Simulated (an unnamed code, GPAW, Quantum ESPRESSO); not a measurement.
# Monolayer ZrCl: surface electronic structure, part 4 of 6

Wanted: the bands by layer, the work function or ionisation potential, and valence spectra of monolayer ZrCl.

unnamed code, Quantum ESPRESSO 7.5 and GPAW 26.7.0; DFT, LDA, plane-wave PAW, default files, scalar-relativistic (the session's first sound run).

So far, work function, upper face (eV): 4.61 in steps 3, 4 and 6.

## (7) Projected DOS and spectra

Level of this step: DFT, LDA, plane waves, ultrasoft GBRV pseudopotentials, scalar-relativistic (Quantum ESPRESSO).

projwfc.x splits the states by atom and shell, which the spectra need, since each shell has its own cross section.

File projwfc.in:

```
&projwfc
  prefix = 'pes'
  outdir = './tmp'
  filpdos = 'pes'
  ngauss = 0
  degauss = 0.01102
  DeltaE = 0.05
  Emin = -28.23
  Emax = 13.77
/
```

On the command line:

```sh
> OMP_NUM_THREADS=1 mpirun -n 8 projwfc.x -in projwfc.in > projwfc.out
```

Log:

```text
[banner, memory and clock lines left out]
Program PROJWFC v.7.5 starts

          URL

     ./tmp/pes.save/

     IMPORTANT: XC functional enforced from input :
     Exchange-correlation= PZ
                           (   1   1   0   0   0   0   0)
     Any further DFT definition will be discarded
     Please, verify this is what you really want

     negative rho (up, down):  1.451E-01 0.000E+00

     Gaussian broadening (read from input): ngauss,degauss=   0    0.011020

     Calling projwave ....
     one sub-group per band group will be used

     linear algebra parallelized on   4 procs

  Problem Sizes
  natomwfc =           34
  nx       =           17
  nbnd     =           27
  nkstot   =           19
  npwx     =          754
  nkb      =           72

     Atomic states used for projection
     (read from pseudopotential files):

     state #   1: atom   1 (Cl ), wfc  1 (l=0 m= 1)
     state #   2: atom   1 (Cl ), wfc  2 (l=1 m= 1)
     state #   3: atom   1 (Cl ), wfc  2 (l=1 m= 2)
     state #   4: atom   1 (Cl ), wfc  2 (l=1 m= 3)
     state #   5: atom   2 (Zr ), wfc  1 (l=0 m= 1)
     state #   6: atom   2 (Zr ), wfc  2 (l=1 m= 1)
     state #   7: atom   2 (Zr ), wfc  2 (l=1 m= 2)
     state #   8: atom   2 (Zr ), wfc  2 (l=1 m= 3)
     state #   9: atom   2 (Zr ), wfc  3 (l=2 m= 1)
     state #  10: atom   2 (Zr ), wfc  3 (l=2 m= 2)
     state #  11: atom   2 (Zr ), wfc  3 (l=2 m= 3)
     state #  12: atom   2 (Zr ), wfc  3 (l=2 m= 4)
     state #  13: atom   2 (Zr ), wfc  3 (l=2 m= 5)
     state #  14: atom   2 (Zr ), wfc  4 (l=0 m= 1)
     state #  15: atom   2 (Zr ), wfc  5 (l=1 m= 1)
     state #  16: atom   2 (Zr ), wfc  5 (l=1 m= 2)
     state #  17: atom   2 (Zr ), wfc  5 (l=1 m= 3)
     state #  18: atom   3 (Zr ), wfc  1 (l=0 m= 1)
     state #  19: atom   3 (Zr ), wfc  2 (l=1 m= 1)
     state #  20: atom   3 (Zr ), wfc  2 (l=1 m= 2)
     state #  21: atom   3 (Zr ), wfc  2 (l=1 m= 3)
     state #  22: atom   3 (Zr ), wfc  3 (l=2 m= 1)
     state #  23: atom   3 (Zr ), wfc  3 (l=2 m= 2)
     state #  24: atom   3 (Zr ), wfc  3 (l=2 m= 3)
     state #  25: atom   3 (Zr ), wfc  3 (l=2 m= 4)
     state #  26: atom   3 (Zr ), wfc  3 (l=2 m= 5)
     state #  27: atom   3 (Zr ), wfc  4 (l=0 m= 1)
     state #  28: atom   3 (Zr ), wfc  5 (l=1 m= 1)
     state #  29: atom   3 (Zr ), wfc  5 (l=1 m= 2)
     state #  30: atom   3 (Zr ), wfc  5 (l=1 m= 3)
     state #  31: atom   4 (Cl ), wfc  1 (l=0 m= 1)
     state #  32: atom   4 (Cl ), wfc  2 (l=1 m= 1)
     state #  33: atom   4 (Cl ), wfc  2 (l=1 m= 2)
     state #  34: atom   4 (Cl ), wfc  2 (l=1 m= 3)

 k =   0.0000000000  0.0000000000  0.0000000000
==== e(   1) =   -47.14395 eV ====
     psi = 0.457*[#   5]+0.457*[#  18]+0.022*[#  14]+0.022*[#  27]+0.019*[#  15]
          +0.019*[#  28]+0.001*[#   2]+0.001*[#  32]
    |psi|^2 = 1.000
==== e(   2) =   -47.05000 eV ====
     psi = 0.449*[#   5]+0.449*[#  18]+0.036*[#  15]+0.036*[#  28]+0.008*[#   9]
          +0.008*[#  22]+0.003*[#  14]+0.003*[#  27]+0.003*[#   2]+0.003*[#  32]

    |psi|^2 = 1.000
==== e(   3) =   -25.57245 eV ====
     psi = 0.476*[#   6]+0.476*[#  19]+0.016*[#  15]+0.016*[#  28]+0.004*[#   1]
          +0.004*[#  31]+0.003*[#   2]+0.003*[#  32]
    |psi|^2 = 1.000
==== e(   4) =   -25.04638 eV ====
     psi = 0.481*[#   6]+0.481*[#  19]+0.011*[#  14]+0.011*[#  27]+0.005*[#   1]
          +0.005*[#  31]+0.002*[#   2]+0.002*[#  32]
    |psi|^2 = 1.000
==== e(   5) =   -24.97814 eV ====
     psi = 0.243*[#   7]+0.243*[#   8]+0.243*[#  20]+0.243*[#  21]+0.006*[#  16]
          +0.006*[#  17]+0.006*[#  29]+0.006*[#  30]
    |psi|^2 = 1.000
==== e(   6) =   -24.97814 eV ====
     psi = 0.243*[#   7]+0.243*[#   8]+0.243*[#  20]+0.243*[#  21]+0.006*[#  16]
          +0.006*[#  17]+0.006*[#  29]+0.006*[#  30]
    |psi|^2 = 1.000
==== e(   7) =   -24.87927 eV ====
     psi = 0.240*[#   7]+0.240*[#   8]+0.240*[#  20]+0.240*[#  21]+0.009*[#  16]
          +0.009*[#  17]+0.009*[#  29]+0.009*[#  30]
    |psi|^2 = 1.000
==== e(   8) =   -24.87927 eV ====
     psi = 0.240*[#   7]+0.240*[#   8]+0.240*[#  20]+0.240*[#  21]+0.009*[#  16]
          +0.009*[#  17]+0.009*[#  29]+0.009*[#  30]
    |psi|^2 = 1.000
==== e(   9) =   -15.39160 eV ====
     psi = 0.351*[#   1]+0.351*[#  31]+0.091*[#  14]+0.091*[#  27]+0.046*[#  15]
          +0.046*[#  28]+0.008*[#   6]+0.008*[#  19]+0.002*[#   5]+0.002*[#  18]
          +0.002*[#   9]+0.002*[#  22]+0.001*[#   2]+0.001*[#  32]
    |psi|^2 = 1.000
==== e(  10) =   -15.34653 eV ====
     psi = 0.331*[#   1]+0.331*[#  31]+0.119*[#  15]+0.119*[#  28]+0.033*[#  14]
          +0.033*[#  27]+0.010*[#   6]+0.010*[#  19]+0.005*[#   5]+0.005*[#  18]
          +0.001*[#   9]+0.001*[#  22]
    |psi|^2 = 1.000
==== e(  11) =    -4.65958 eV ====
     psi = 0.309*[#   2]+0.309*[#  32]+0.086*[#  14]+0.086*[#  27]+0.050*[#  15]
          +0.050*[#  28]+0.024*[#   9]+0.024*[#  22]+0.019*[#   5]+0.019*[#  18]
          +0.009*[#   1]+0.009*[#  31]
    |psi|^2 = 0.995
==== e(  12) =    -4.36519 eV ====
     psi = 0.369*[#   2]+0.369*[#  32]+0.079*[#   9]+0.079*[#  22]+0.032*[#  14]
          +0.032*[#  27]+0.008*[#   1]+0.008*[#  31]+0.006*[#   5]+0.006*[#  18]
          +0.003*[#   6]+0.003*[#  19]
    |psi|^2 = 0.995
==== e(  13) =    -2.23205 eV ====
     psi = 0.210*[#   3]+0.210*[#   4]+0.210*[#  33]+0.210*[#  34]+0.027*[#  12]
          +0.027*[#  13]+0.027*[#  25]+0.027*[#  26]+0.011*[#  10]+0.011*[#  11]
          +0.011*[#  23]+0.011*[#  24]+0.001*[#  16]+0.001*[#  17]+0.001*[#  29]
          +0.001*[#  30]
    |psi|^2 = 0.995
==== e(  14) =    -2.23205 eV ====
     psi = 0.210*[#   3]+0.210*[#   4]+0.210*[#  33]+0.210*[#  34]+0.027*[#  12]
          +0.027*[#  13]+0.027*[#  25]+0.027*[#  26]+0.011*[#  10]+0.011*[#  11]
          +0.011*[#  23]+0.011*[#  24]+0.001*[#  16]+0.001*[#  17]+0.001*[#  29]
          +0.001*[#  30]
    |psi|^2 = 0.995
==== e(  15) =    -2.17679 eV ====
     psi = 0.217*[#   3]+0.217*[#   4]+0.217*[#  33]+0.217*[#  34]+0.021*[#  12]
          +0.021*[#  13]+0.021*[#  25]+0.021*[#  26]+0.010*[#  10]+0.010*[#  11]
          +0.010*[#  23]+0.010*[#  24]
    |psi|^2 = 0.995
==== e(  16) =    -2.17679 eV ====
     psi = 0.217*[#   3]+0.217*[#   4]+0.217*[#  33]+0.217*[#  34]+0.021*[#  12]
          +0.021*[#  13]+0.021*[#  25]+0.021*[#  26]+0.010*[#  10]+0.010*[#  11]
          +0.010*[#  23]+0.010*[#  24]
    |psi|^2 = 0.995
[...]
+0.076*[#  28]+0.017*[#   5]+0.017*[#  18]+0.012*[#   6]+0.012*[#  19]
          +0.009*[#   1]+0.009*[#  31]+0.002*[#   9]+0.002*[#  22]
[...]
+0.017*[#  27]+0.009*[#  15]+0.009*[#  28]+0.005*[#   5]+0.005*[#  18]
          +0.003*[#   1]+0.003*[#  31]
[...]
+0.002*[#  24]
[...]
+0.002*[#  24]
[...]
+0.029*[#  33]+0.029*[#  34]
[...]
+0.029*[#  33]+0.029*[#  34]
[...]
+0.004*[#  26]
[...]
+0.004*[#  26]
[...]
k =   0.0000000000  0.0962250449  0.0000000000
[...]
+0.001*[#   2]+0.001*[#  32]
[...]
+0.002*[#  16]+0.002*[#  17]+0.002*[#  29]+0.002*[#  30]
[...]
+0.004*[#  31]+0.003*[#   2]+0.003*[#  32]
[...]
+0.002*[#   2]+0.002*[#  32]+0.001*[#  15]+0.001*[#  28]
[...]
+0.006*[#  17]+0.006*[#  29]+0.006*[#  30]
[...]
+0.001*[#  31]
[...]
+0.003*[#   6]+0.003*[#  19]
[...]
+0.009*[#  17]+0.009*[#  29]+0.009*[#  30]
[...]
+0.002*[#  22]
[...]
+0.001*[#  22]
[...]
+0.004*[#  30]
[...]
+0.001*[#  30]
[...]
+0.005*[#  27]+0.004*[#   1]+0.004*[#  31]
[...]
+0.002*[#  30]
[...]
+0.001*[#  30]
[...]
+0.003*[#  22]
[...]
+0.002*[#   1]+0.002*[#  31]
[...]
+0.001*[#  30]
[...]
+0.001*[#  30]
[...]
+0.004*[#  11]+0.004*[#  23]+0.004*[#  24]
[...]
+0.001*[#   9]+0.001*[#  22]
[...]
+0.030*[#  33]+0.030*[#  34]
[...]
k =   0.0000000000  0.1924500897  0.0000000000
[...]
+0.004*[#   9]+0.004*[#  22]+0.002*[#   2]+0.002*[#  32]
[...]
+0.003*[#  15]+0.003*[#  28]+0.002*[#   2]+0.002*[#  32]
[...]
+0.005*[#  17]+0.005*[#  29]+0.005*[#  30]
[...]
+0.002*[#  27]+0.001*[#   1]+0.001*[#  31]
[...]
+0.009*[#  17]+0.009*[#  29]+0.009*[#  30]
[...]
+0.002*[#   7]+0.002*[#   8]+0.002*[#  20]+0.002*[#  21]
[...]
+0.003*[#  30]+0.002*[#   6]+0.002*[#  19]
[...]
+0.003*[#   5]+0.003*[#  18]+0.001*[#   1]+0.001*[#  31]
[...]
+0.002*[#   1]+0.002*[#  31]
[...]
+0.004*[#  25]+0.004*[#  26]+0.002*[#   5]+0.002*[#  18]
[...]
k =   0.0000000000  0.2886751346  0.0000000000
[...]
+0.002*[#   9]+0.002*[#  22]+0.001*[#   2]+0.001*[#  32]
[...]
+0.002*[#  20]+0.002*[#  21]+0.001*[#   1]+0.001*[#  31]
[...]
+0.002*[#  16]+0.002*[#  17]+0.002*[#  29]+0.002*[#  30]
[...]
+0.002*[#   1]+0.002*[#  31]+0.002*[#   5]+0.002*[#  18]
[...]
k =   0.0000000000  0.3849001795  0.0000000000
[...]
+0.001*[#  12]+0.001*[#  13]+0.001*[#  25]+0.001*[#  26]
[...]
+0.001*[#  16]+0.001*[#  17]+0.001*[#  33]+0.001*[#  34]
[...]
+0.002*[#   8]+0.002*[#  19]+0.002*[#  20]+0.002*[#  21]
[...]
k =   0.0000000000  0.4811252244  0.0000000000
[...]
k =   0.0000000000 -0.5773502692  0.0000000000
[...]
k =   0.0833333333  0.1443375673  0.0000000000
[...]
k =   0.0833333333  0.2405626122  0.0000000000
[...]
k =   0.0833333333  0.3367876570  0.0000000000
[...]
+0.002*[#  26]+0.001*[#   9]+0.001*[#  22]
[...]
+0.004*[#  31]+0.002*[#   5]+0.002*[#  18]
[...]
[... cut ...]
]+0.020*[#  12]+0.020*[#  13]+0.020*[#  25]
[...]
+0.002*[#   2]+0.002*[#  32]+0.001*[#  15]+0.001*[#  28]
[...]
+0.002*[#  19]+0.001*[#   5]+0.001*[#  18]
[...]
+0.001*[#   8]+0.001*[#  20]+0.001*[#  21]
[...]
+0.003*[#  15]+0.003*[#  28]+0.001*[#   2]+0.001*[#  32]
[...]
+0.002*[#  30]
[...]
+0.002*[#  28]
[...]
+0.006*[#  27]
[...]
+0.003*[#  28]+0.002*[#   5]+0.002*[#  18]
[...]
k =   0.0833333333  0.5292377468  0.0000000000
[...]
+0.001*[#  24]+0.001*[#  25]+0.001*[#  26]
[...]
+0.003*[#   2]+0.003*[#  32]+0.002*[#   1]+0.002*[#  31]
[...]
+0.001*[#  27]+0.001*[#  33]+0.001*[#  34]
[...]
+0.002*[#  33]+0.002*[#  34]+0.001*[#  14]+0.001*[#  27]
[...]
+0.003*[#  20]+0.003*[#  21]
[...]
+0.003*[#  21]+0.003*[#  28]
[...]
+0.001*[#  19]
[...]
+0.001*[#  18]
[...]
+0.001*[#  20]+0.001*[#  21]+0.001*[#  29]+0.001*[#  30]
[...]
+0.003*[#  27]+0.002*[#   2]+0.002*[#  32]
[...]
+0.003*[#   6]+0.003*[#  19]
[...]
+0.002*[#   6]+0.002*[#  19]
[...]
+0.001*[#   5]+0.001*[#  18]
[...]
+0.001*[#   9]+0.001*[#  22]
[...]
+0.002*[#  27]
[...]
+0.004*[#   1]+0.004*[#  31]+0.001*[#  15]+0.001*[#  28]
    |psi|^2 = 0.940
==== e(  24) =     5.70475 eV ====
     psi = 0.130*[#  10]+0.130*[#  11]+0.130*[#  23]+0.130*[#  24]+0.048*[#  12]
[...]
+0.002*[#  15]+0.002*[#  28]
    |psi|^2 = 0.945
==== e(  25) =     5.80866 eV ====
     psi = 0.147*[#  10]+0.147*[#  11]+0.147*[#  23]+0.147*[#  24]+0.036*[#  12]
[...]
+0.001*[#  27]
    |psi|^2 = 0.938
==== e(  26) =     6.04637 eV ====
     psi = 0.130*[#  12]+0.130*[#  13]+0.130*[#  25]+0.130*[#  26]+0.106*[#   9]
[...]
+0.003*[#  29]+0.003*[#  30]+0.002*[#   1]+0.002*[#  31]
    |psi|^2 = 0.943
==== e(  27) =     6.77033 eV ====
     psi = 0.097*[#  12]+0.097*[#  13]+0.097*[#  25]+0.097*[#  26]+0.061*[#  16]
[...]
+0.009*[#  14]+0.009*[#  27]+0.003*[#   3]+0.003*[#   4]+0.003*[#  33]
          +0.003*[#  34]
    |psi|^2 = 0.905

 k =   0.1666666667  0.2886751346  0.0000000000
==== e(   1) =   -47.09199 eV ====
     psi = 0.424*[#   5]+0.424*[#  18]+0.032*[#  16]+0.032*[#  17]+0.032*[#  29]
          +0.032*[#  30]+0.007*[#  15]+0.007*[#  28]+0.002*[#  14]+0.002*[#  27]

    |psi|^2 = 1.000
==== e(   2) =   -47.02924 eV ====
     psi = 0.458*[#   5]+0.458*[#  18]+0.012*[#  15]+0.012*[#  28]+0.011*[#  14]
          +0.011*[#  27]+0.006*[#  16]+0.006*[#  17]+0.006*[#  29]+0.006*[#  30]
          +0.001*[#   2]+0.001*[#  32]
    |psi|^2 = 1.000
==== e(   3) =   -25.45540 eV ====
     psi = 0.404*[#   6]+0.404*[#  19]+0.040*[#   7]+0.040*[#   8]+0.040*[#  20]
          +0.040*[#  21]+0.003*[#  14]+0.003*[#  27]+0.003*[#  15]+0.003*[#  28]
          +0.002*[#  10]+0.002*[#  11]+0.002*[#  23]+0.002*[#  24]+0.001*[#   3]
          +0.001*[#   4]+0.001*[#  16]+0.001*[#  17]+0.001*[#  29]+0.001*[#  30]
          +0.001*[#  33]+0.001*[#  34]+0.001*[#   1]+0.001*[#  31]
    |psi|^2 = 1.000
==== e(   4) =   -25.36371 eV ====
     psi = 0.187*[#   7]+0.187*[#   8]+0.187*[#  20]+0.187*[#  21]+0.108*[#   6]
          +0.108*[#  19]+0.004*[#  14]+0.004*[#  27]+0.003*[#   1]+0.003*[#   2]
          +0.003*[#  31]+0.003*[#  32]+0.002*[#  15]+0.002*[#  28]+0.002*[#   9]
```

Numbers from this step:

* share of occupied states in no projected shell: 0.0029 of the occupied states in the window
* DOS at the Fermi level: 2.359 states/eV/cell

Maxima picked by a test of local sharpness, so broad peaks and shoulders can be missing; peaks within 0.45 eV of a curve's cut are left out. Valence peaks, by row:

| photon energy (eV) | binding energy (eV) | height (% of the maximum within 13 eV) | main shell | its share (%) |
| --- | --- | --- | --- | --- |
| 21.2 | 5.402 | 76.53 | Cl 3p | 74.84 |
| 21.2 | 1.052 | 100 | Zr 4d | 94.98 |
| 150 | 26.95 | 66.06 | Zr 4p | 98.05 |
| 150 | 16.65 | 33.31 | Cl 3s | 93.25 |
| 150 | 5.402 | 100 | Cl 3p | 90.28 |
| 150 | 1.052 | 44.12 | Zr 4d | 81.51 |
| 1487 | 26.95 | 479.7 | Zr 4p | 99.47 |
| 1487 | 16.65 | 97.9 | Cl 3s | 92.22 |
| 1487 | 5.402 | 100 | Cl 3p | 75.65 |
| 1487 | 1.052 | 88.25 | Zr 4d | 88.72 |
| 9252 | 26.95 | 1570 | Zr 4p | 99.62 |
| 9252 | 16.65 | 329.5 | Cl 3s | 94.33 |
| 9252 | 5.452 | 100 | Cl 3p | 55.98 |
| 9252 | 1.202 | 64.26 | Zr 4d | 61.73 |

Spectra as before, but with a recipe of its own (widths, and in some runs the light), which changes peak heights and what is resolved: Gaussian 0.6 eV, Lorentzian 0.1 eV plus 0.05 times the binding energy, unpolarised light, analyser at 45°, emission 30° from the normal, Fermi edge at 300 K; some photon energies differ too.

(Part 4 of 6 ends here.)

[Logs are printed without paths, hosts, clocks, repeated set-up lines and the standing remarks that a program may print on its own settings, such as how far it seeks lower states.]

[Hosts, paths, dates, database ids (printed as entryN), source tags and the programs' standing remarks are cut or masked in the printed files.]

[Maps of the electrostatic potential energy from the unnamed code leave out the sawtooth potential of an applied field or a dipole correction, so their vacuum need not be flat; work functions include it.]
